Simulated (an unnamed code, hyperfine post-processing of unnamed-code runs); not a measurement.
# Where the muon stops in YN

Aim: the sites at which an implanted muon comes to rest in YN, and what a muon-spin experiment would see there. The muon is a hydrogen atom in the runs.

Method: DFT, PBE, plane-wave PAW, PAW set soft_2, spin-polarised where the cell is neutral, scalar-relativistic, in the unnamed code.

## (1) The structure

The cell holds 17 atoms: 8 Y, 8 N and 1 H. Its edges and angles: a = 6.897 Å, b = 6.897 Å, c = 6.897 Å, α = 60.0°, β = 60.0°, γ = 60.0°. It derives from YN. Nearest the centre at fractional (0.110, 0.096, 0.150): H17 at 0.00 Å, N13 at 1.95 Å, Y3 at 1.98 Å, Y1 at 2.01 Å, N10 at 2.04 Å, Y2 at 2.20 Å, N9 at 2.23 Å, N11 at 2.26 Å. The cell carries charge +1.

As a file:

```
Y N H
1.0
     4.87700    4.87700    0.00000
     0.00000    4.87700    4.87700
     4.87700    0.00000    4.87700
Y N H
8 8 1
Direct
  0.00000 0.00000 0.00000
  0.50000 0.00000 0.00000
  0.00000 0.00000 0.50000
  0.50000 0.00000 0.50000
  0.00000 0.50000 0.00000
  0.50000 0.50000 0.00000
  0.00000 0.50000 0.50000
  0.50000 0.50000 0.50000
  0.25000 0.25000 0.25000
  0.75000 0.25000 0.25000
  0.25000 0.25000 0.75000
  0.75000 0.25000 0.75000
  0.25000 0.75000 0.25000
  0.75000 0.75000 0.25000
  0.25000 0.75000 0.75000
  0.75000 0.75000 0.75000
  0.11025 0.09590 0.15000
```

## (2) Start at (0.110, 0.096, 0.150), cell charge +1

The muon is put into a void, 1.95 Å from the nearest atom. The cell has one electron fewer, as for a bare positive muon.

Input file input.yaml:

```yaml
crystal:
  lattice:
    - [4.877, 4.877, 0.0]
    - [0.0, 4.877, 4.877]
    - [4.877, 0.0, 4.877]
  atoms:
    - { symbol: "Y", position: [0.0, 0.0, 0.0] }
    - { symbol: "Y", position: [0.5, 0.0, 0.0] }
    - { symbol: "Y", position: [0.0, 0.0, 0.5] }
    - { symbol: "Y", position: [0.5, 0.0, 0.5] }
    - { symbol: "Y", position: [0.0, 0.5, 0.0] }
    - { symbol: "Y", position: [0.5, 0.5, 0.0] }
    - { symbol: "Y", position: [0.0, 0.5, 0.5] }
    - { symbol: "Y", position: [0.5, 0.5, 0.5] }
    - { symbol: "N", position: [0.25, 0.25, 0.25] }
    - { symbol: "N", position: [0.75, 0.25, 0.25] }
    - { symbol: "N", position: [0.25, 0.25, 0.75] }
    - { symbol: "N", position: [0.75, 0.25, 0.75] }
    - { symbol: "N", position: [0.25, 0.75, 0.25] }
    - { symbol: "N", position: [0.75, 0.75, 0.25] }
    - { symbol: "N", position: [0.25, 0.75, 0.75] }
    - { symbol: "N", position: [0.75, 0.75, 0.75] }
    - { symbol: H, position: [0.11025, 0.0959, 0.15] }
total_charge: 1
kpoints:
  mp_grid: { grid: [2, 2, 2] }
scf:
  lower_state_search: "off"
  occupations: { method: fermi_dirac, width: 0.02 }
hamiltonian:
  xc: pbe
output:
  efg:
    contact_densities: true
    quadrupole_moments_barn: { "N": 0.02044 }
  forces: true
# [... lines on directions and stored grids left out ...]
relax:
  f_tol: 0.03
  max_steps: 35
```

Command:

```console
$ dft run input.yaml --threads 4 --pin off --max-ram 8192MiB --backend cpu --events-out ev --progress --plain --runs-dir out
```

Numbers of over 12 decimals in the logs are rounded to 6 here.

What it wrote:

```text
Y: output.efg is read without spin–orbit coupling, which moves field gradients at and beside such atoms by some per cent and up to a factor of two; PAW files take it under magnetization.noncollinear and magnetization.spin_orbit
Engine: dft, x86_64-unknown-linux-gnu
Pseudopotentials: kind: paw
Pseudopotential: Y, paw, valence charge 11, recommended cutoff 420 eV (normal), Y.paw
Pseudopotential: N, paw, valence charge 5, recommended cutoff 420 eV (normal), N.paw
Pseudopotential: H, paw, valence charge 1, recommended cutoff 420 eV (normal), H.paw
Functional definition: PBE
  parameter kappa = 0.804
  parameter beta = 0.066725
  exchange = pbe_x(kappa = kappa, mu = beta*pi^2/3)
  correlation = pbe_c(beta = beta)
Crystal: 17 atoms, lattice volume = 232.000 Å³
Basis set: ecut = 420 eV, 4573 PW (Γ), exchange–correlation on 96×96×96 points (8 copies of the dense FFT grid, shifted against one another)
Bands: 81, of which v1, the nominal top of the filled ones, is band 64 counted from 1 (63 counted from 0)
Symmetry: 1 space group operations
Space group: P1 (ITA 1), of the structure as read, at distance tolerance 6.1e-5 Å
k-points: 8
Non-local potential: Y, projectors of the file, l = 0: 3, l = 1: 2, l = 2: 2, l = 3: 1
Non-local potential: N, projectors of the file, l = 0: 2, l = 1: 2, l = 2: 1
Non-local potential: H, projectors of the file, l = 0: 2, l = 1: 1
PAW form: soft (Blöchl's): semilocal exchange-correlation on the pseudo side does not see the compensation charge
PAW one-centre angular grid: Y, 590 points (default); XC on 64 Gauss nodes
PAW one-centre angular grid: N, 110 points (default); XC on 64 Gauss nodes
PAW one-centre angular grid: H, 110 points (default); XC on 64 Gauss nodes
Initial density: superposition of atomic densities (neutral atoms scaled as one to the charged cell's electrons: chi_scale 0, normalization atom), corrected by the library's trained network
Initial wavefunctions: pseudopotential atomic-orbital guess
Functional: x = pbe(κ = 0.804, μ = 0.219515), c = pbe(β = 0.066725)
SCF iter   1: F=—  HF=-33914.786944 eV  |F-HF|=—  |Δ(HF+E_count)|=         —  Δρ=1.42e-2  dr2=6.49e-1  ethr=1.77e-3  ⟨swp⟩=5.2  Hψ=2276  notcnv=0  defer=39
preconditioner: auto → Resta (q_TF=auto, 2.471 Å⁻¹)  ε∞=3.7  [insulator: Δε(μ)=0.315 eV  Ē_g=15.695 eV  σ=0.020 eV  W_gap=0.60  n_scr=58 (ndim 8)  ℏωp=25.8 eV  f_vac=0.000  D(μ)=8.22/eV (n_scr^D=58)  ε∞_Penn≈3.7]
SCF iter   2: F=—  HF=-33914.618878 eV  |F-HF|=—  |Δ(HF+E_count)|=   1.68e-1  Δρ=6.83e-3  dr2=1.43e-1  ethr=5.07e-4  ⟨swp⟩=2.0  Hψ=994  notcnv=0  defer=86
SCF iter   3: F=—  HF=-33914.570223 eV  |F-HF|=—  |Δ(HF+E_count)|=   4.87e-2  Δρ=1.12e-3  dr2=2.97e-3  ethr=1.12e-4  ⟨swp⟩=3.0  Hψ=1044  notcnv=0  defer=86
[...]
SCF converged after 6 iterations
Free energy (F): -33916.259813 eV
Harris-Foulkes:  -33916.259813 eV  (|F-HF|=2.18e-11)
Internal energy: -33916.259732 eV  (E = F + TS)
E sigma→0 (E₀):  -33916.259773 eV
Entropy (-TS):   -0.000081 eV (-0.005 meV/atom)
Fermi energy:    12.309447 eV
[...]
--- Forces (eV/Å), atoms counted from 1 ---
  atom   1  Y      0.00012991    -0.00178880     0.00062300
  atom   2  Y      0.00421957    -0.00199877     0.00238280
  atom   3  Y      0.00141353     0.00009317    -0.00725325
  atom   4  Y      0.00219069    -0.00113063    -0.00551701
  atom   5  Y      0.00444307    -0.00152581     0.00303433
  atom   6  Y      0.00174261    -0.00159900    -0.00055743
  atom   7  Y      0.00078054     0.00158829     0.00096784
  atom   8  Y     -0.00240521    -0.00009361     0.00064785
[...]
atom  14  N     -0.00361576     0.00150908    -0.00351593
  atom  15  N      0.00068847     0.00222739    -0.00060784
  atom  16  N     -0.00651562     0.00012916    -0.00149004
  atom  17  H      0.00568700    -0.00736810    -0.00630480
  max |Σ_I F_I| component: 2.03e-6 eV/Å
--- PAW observables at the nuclei: V_zz in 10²¹ V/m², potentials from the cell's mean, atoms counted from 1 ---
[...]
atom  16  N  V_zz =    +0.501350   η = 0.9625   by run symmetry: allowed   C_q = +0.2478 MHz
            electrostatic potential = -521.017512 V   contact ρ = 1415.554239 e/Å³
  atom  17  H  V_zz =    +3.162734   η = 0.0015   by run symmetry: allowed
            electrostatic potential = -45.556533 V   contact ρ = 3.325603 e/Å³
--- Band table (eV; the first three rows and the last of 8) ---
  k-point 0: bands = [... 60 lower, 11.8720, 11.8897, 11.9324, 12.1719, 12.4470, 12.6282, 12.7157, 15.2543, ... 13 higher]
  k-point 1: bands = [... 60 lower, 10.9144, 10.9297, 10.9337, 10.9565, 14.4629, 14.5292, 14.6934, 14.7365, ... 13 higher]
  k-point 2: bands = [... 60 lower, 10.8880, 10.8977, 10.9006, 10.9208, 14.4742, 14.5941, 14.7445, 14.7832, ... 13 higher]
  k-point 7: bands = [... 60 lower, 10.9051, 10.9228, 10.9804, 10.9869, 14.4548, 14.5463, 14.6646, 14.6763, ... 13 higher]
--- Relaxed structure (23 steps of the walk, 19 accepted, 0 SCFs on fresh bases) ---
  F+E_penalty+E_count = -33916.25981302 eV   max|allowed force component| = 1.184e-2 eV/Å
  atoms:
    - { symbol: Y, position: [-0.014338, 0.013774, -0.013554] }
    - { symbol: Y, position: [0.512081, 0.013805, -0.013782] }
    - { symbol: Y, position: [-0.013012, 0.018680, 0.505134] }
    - { symbol: Y, position: [0.496212, 0.011498, 0.493732] }
    - { symbol: Y, position: [-0.00095598, 0.503441, -0.00387605] }
    - { symbol: Y, position: [0.497431, 0.515439, -0.012483] }
    - { symbol: Y, position: [-0.00587986, 0.509711, 0.497043] }
    - { symbol: Y, position: [0.496871, 0.509751, 0.497202] }
    - { symbol: N, position: [0.237907, 0.250874, 0.258901] }
    - { symbol: N, position: [0.751031, 0.250717, 0.258417] }
    - { symbol: N, position: [0.243061, 0.271218, 0.740990] }
    - { symbol: N, position: [0.744824, 0.260156, 0.748091] }
    - { symbol: N, position: [0.246614, 0.752054, 0.252576] }
    - { symbol: N, position: [0.742683, 0.772236, 0.240674] }
    - { symbol: N, position: [0.248077, 0.753405, 0.758052] }
    - { symbol: N, position: [0.738635, 0.753436, 0.758575] }
    - { symbol: H, position: [0.189010, -0.064297, 0.184307] }
```

The job ended after 20 s (4 threads of AMD EPYC 9R45 (Zen 5), shared host; peak memory 0.87 GiB; 66 s of CPU time).

Relaxation path (22 of 23):

```
step  energy less that of the first step (eV)  largest force component (eV/Å)
   1                                   0.0000                          1.1427
   2                                   0.5968                          2.4767
   3                                  -0.1605                          0.1391
   4                                  -0.1866                          0.1975
   5                                  -0.2266                          0.3316
   6                                  -0.4452                          0.9906
   7                                  -0.7588                          1.4538
   8                                  -1.3920                          1.3127
   9                                  -1.1937                          4.1937
  10                                  -1.5429                          0.6333
  11                                  -1.6255                          0.1671
  13                                  -1.6658                          0.2037
  14                                  -1.6656                          0.1642
  15                                  -1.6658                          0.2036
  16                                  -1.6656                          0.1642
  17                                  -1.6776                          0.1258
  18                                  -1.6826                          0.1104
  19                                  -1.6861                          0.0691
  20                                  -1.6889                          0.0469
  21                                  -1.6895                          0.0458
  22                                  -1.6899                          0.0302
  23                                  -1.6901                          0.0118
```

Relaxation steps 2, 9, 14, 16 were tried and not accepted.

The atoms that moved most (Å):

```
atom      dx      dy      dz  length
 H17   0.551  -0.397  -0.614   0.916
  Y1  -0.136  -0.003   0.001   0.136
  Y2  -0.008   0.126   0.000   0.127
 N14  -0.081   0.073   0.063   0.126
  Y3  -0.038   0.028   0.116   0.125
 N11  -0.078   0.070   0.060   0.120
  Y6  -0.073   0.063   0.014   0.098
  N9  -0.016  -0.055   0.048   0.074
```

Final coordinates:

```
Y N H
1.0
     4.87700    4.87700    0.00000
     0.00000    4.87700    4.87700
     4.87700    0.00000    4.87700
Y N H
8 8 1
Direct
  0.98566 0.01377 0.98645
  0.51208 0.01381 0.98622
  0.98699 0.01868 0.50513
  0.49621 0.01150 0.49373
  0.99904 0.50344 0.99612
  0.49743 0.51544 0.98752
  0.99412 0.50971 0.49704
  0.49687 0.50975 0.49720
  0.23791 0.25087 0.25890
  0.75103 0.25072 0.25842
  0.24306 0.27122 0.74099
  0.74482 0.26016 0.74809
  0.24661 0.75205 0.25258
  0.74268 0.77224 0.24067
  0.24808 0.75340 0.75805
  0.73863 0.75344 0.75858
  0.18901 0.93570 0.18431
```

Nearest to the muon at the end: N 1.04 Å, Y 2.13 Å, Y 2.13 Å, Y 2.13 Å, N 2.67 Å, N 2.67 Å. The second moment of the nuclear dipoles gives a zero-field width Δ of 0.183 μs⁻¹.

## (3) Start at (0.255, 0.313, 0.370), cell charge +1

The muon is put 1.13 Å from its nearest atom, a rough guess at a bonding site. The cell has one electron fewer, as for a bare positive muon.

Changes to input.yaml since step 2:

```diff
@@ -22,3 +22,3 @@
     - { symbol: "N", position: [0.75, 0.75, 0.75] }
-    - { symbol: H, position: [0.11025, 0.0959, 0.15] }
+    - { symbol: H, position: [0.25538, 0.31292, 0.37046] }
 total_charge: 1
@@ -36,3 +36,2 @@
   forces: true
-# [... lines on directions and stored grids left out ...]
 relax:
```

What it wrote:

```text
[...]
Crystal: 17 atoms, lattice volume = 232.000 Å³
Basis set: ecut = 420 eV, 4573 PW (Γ), exchange–correlation on 96×96×96 points (8 copies of the dense FFT grid, shifted against one another)
Bands: 81, of which v1, the nominal top of the filled ones, is band 64 counted from 1 (63 counted from 0)
[... 1 set-up line as in the run before ...]
[...]
k-points: 8
[...]
SCF iter   1: F=—  HF=-33915.227397 eV  |F-HF|=—  |Δ(HF+E_count)|=         —  Δρ=1.05e-2  dr2=2.80e-1  ethr=1.77e-3  ⟨swp⟩=5.8  Hψ=2488  notcnv=0  defer=31
[...]
SCF iter   6: F=-33915.120951 eV  HF=-33915.120952 eV  |F-HF|=1.52e-7  |Δ(HF+E_count)|=   2.35e-6  Δρ=1.42e-5  dr2=3.54e-7  ethr=3.55e-9  ⟨swp⟩=2.0  Hψ=1744  notcnv=0
SCF 1 converged in 6 iterations: F = -33915.120951 eV  dr2 = 3.54e-7
[...]
F+E_penalty+E_count = -33916.26370803 eV   max|allowed force component| = 4.798e-3 eV/Å
  atoms:
    - { symbol: Y, position: [2.5451537895345572e-5, 0.000399698, 0.00673439] }
    - { symbol: Y, position: [0.502569, -0.00350352, 0.00617571] }
    - { symbol: Y, position: [-0.00052281, -0.0035421, 0.509295] }
    - { symbol: Y, position: [0.508231, -0.010786, 0.514977] }
    - { symbol: Y, position: [-0.00278616, 0.507793, 0.00396154] }
    - { symbol: Y, position: [0.510011, 0.507450, -0.0086451] }
    - { symbol: Y, position: [-0.015368, 0.507488, 0.516725] }
    - { symbol: Y, position: [0.497320, 0.497430, 0.504042] }
    - { symbol: N, position: [0.244554, 0.246897, 0.251360] }
    - { symbol: N, position: [0.736599, 0.245035, 0.255025] }
    - { symbol: N, position: [0.248274, 0.244933, 0.743456] }
    - { symbol: N, position: [0.741557, 0.263767, 0.748411] }
    - { symbol: N, position: [0.242044, 0.763189, 0.248977] }
    - { symbol: N, position: [0.748452, 0.744778, 0.247341] }
    - { symbol: N, position: [0.240512, 0.744838, 0.755255] }
    - { symbol: N, position: [0.747635, 0.749648, 0.754398] }
    - { symbol: H, position: [0.306275, 0.307105, 0.312973] }
[key lines of the parts left out:]
SCF converged after 6 iterations
Free energy (F): -33916.263708 eV
Fermi energy:    12.351037 eV
```

The job ended after 10 s (4 threads; peak memory 0.86 GiB; 35 s of CPU time).

Relaxation path:

```
step  energy less that of the first step (eV)  largest force component (eV/Å)
   1                                   0.0000                          5.1707
   2                                  -0.6085                          1.8376
   3                                  -1.0123                          0.7248
   4                                  -1.0392                          0.7824
   5                                  -1.0784                          0.1158
   6                                  -1.0913                          0.1545
   7                                  -0.6675                          1.0601
   8                                  -1.1036                          0.1600
   9                                  -1.0797                          0.3772
  10                                  -1.1213                          0.1809
  11                                  -1.1262                          0.1183
  12                                  -1.1355                          0.1248
  13                                  -1.1414                          0.0523
  14                                  -1.1425                          0.0317
  15                                  -1.1428                          0.0048
```

Relaxation steps 7, 9 were tried and not accepted.

The atoms that moved most (Å):

```
atom      dx      dy      dz  length
 H17  -0.032   0.220  -0.309   0.380
  Y7   0.007  -0.038   0.118   0.124
  Y4   0.113  -0.012   0.020   0.116
 N10  -0.041  -0.090   0.000   0.098
  Y6   0.007   0.085  -0.006   0.086
 N12  -0.049   0.026   0.059   0.081
 N13  -0.044   0.026   0.059   0.078
 N11  -0.040  -0.033  -0.057   0.077
```

The relaxed structure:

```xyz
17
Lattice="4.8770 4.8770 0.0000 0.0000 4.8770 4.8770 4.8770 0.0000 4.8770" Properties=species:S:1:pos:R:3 pbc="T T T"
Y     0.0330    0.0021    0.0348
Y     2.4811    2.4339    0.0130
Y     2.4813   -0.0198    2.4666
Y     4.9902    2.4260    2.4589
Y     0.0057    2.4629    2.4958
Y     2.4452    4.9622    2.4327
Y     2.4451    2.4001    4.9951
Y     4.8836    4.8514    4.8842
N     2.4186    2.3968    2.4300
N     4.8361    4.7874    2.4388
N     4.8367    2.4054    4.8204
N     7.2666    4.9030    4.9364
N     2.3947    4.9025    4.9363
N     4.8565    7.2825    4.8386
N     4.8564    4.8055    7.3160
N     7.3254    7.3022    7.3352
H     3.0201    2.9915    3.0241
```

Nearest to the muon at the end: N 1.03 Å, Y 2.13 Å, Y 2.14 Å, Y 2.14 Å, N 2.62 Å, N 2.62 Å. The second moment of the nuclear dipoles gives a zero-field width Δ of 0.184 μs⁻¹.

## (4) The sites together

```
start  cell charge  energy above the lowest of this charge (eV)  nearest atoms (Å)  A_iso (MHz)  Δ (μs⁻¹)
    1           +1                                         0.00     N 1.04, Y 2.13            -     0.183
    2           +1                                         0.00     N 1.03, Y 2.13            -     0.184
```

## (5) Outcome

* lowest site found, positive muon: N 1.03, Y 2.13 Å; Δ 0.184 μs⁻¹

In words: The positive muon binds to one N at 1.03 Å. In zero field the polarisation of the positive muon would relax on a scale of 1/Δ = 5.4 μs. Two starts end with the same nearest neighbours, probably on sites alike in the crystal; the cell's shape and the force tolerance can still part their energies a little. Only a few starting points were tried, so a lower site may exist. The muon is held at rest: its zero-point motion, several tenths of an eV, can reorder sites and changes contact couplings. A charged cell sits in a uniform background, and the muon's images lie only 6.9 Å apart, which can shift site energies by tenths of an eV. Semilocal functionals tend to spread the electron of a neutral centre too far.

[Logs are printed without paths, hosts, clocks, repeated set-up lines and the standing remarks that a program may print on its own settings, such as how far it seeks lower states.]

[Hosts, paths, dates, database ids (printed as entryN), source tags and the programs' standing remarks are cut or masked in the printed files.]
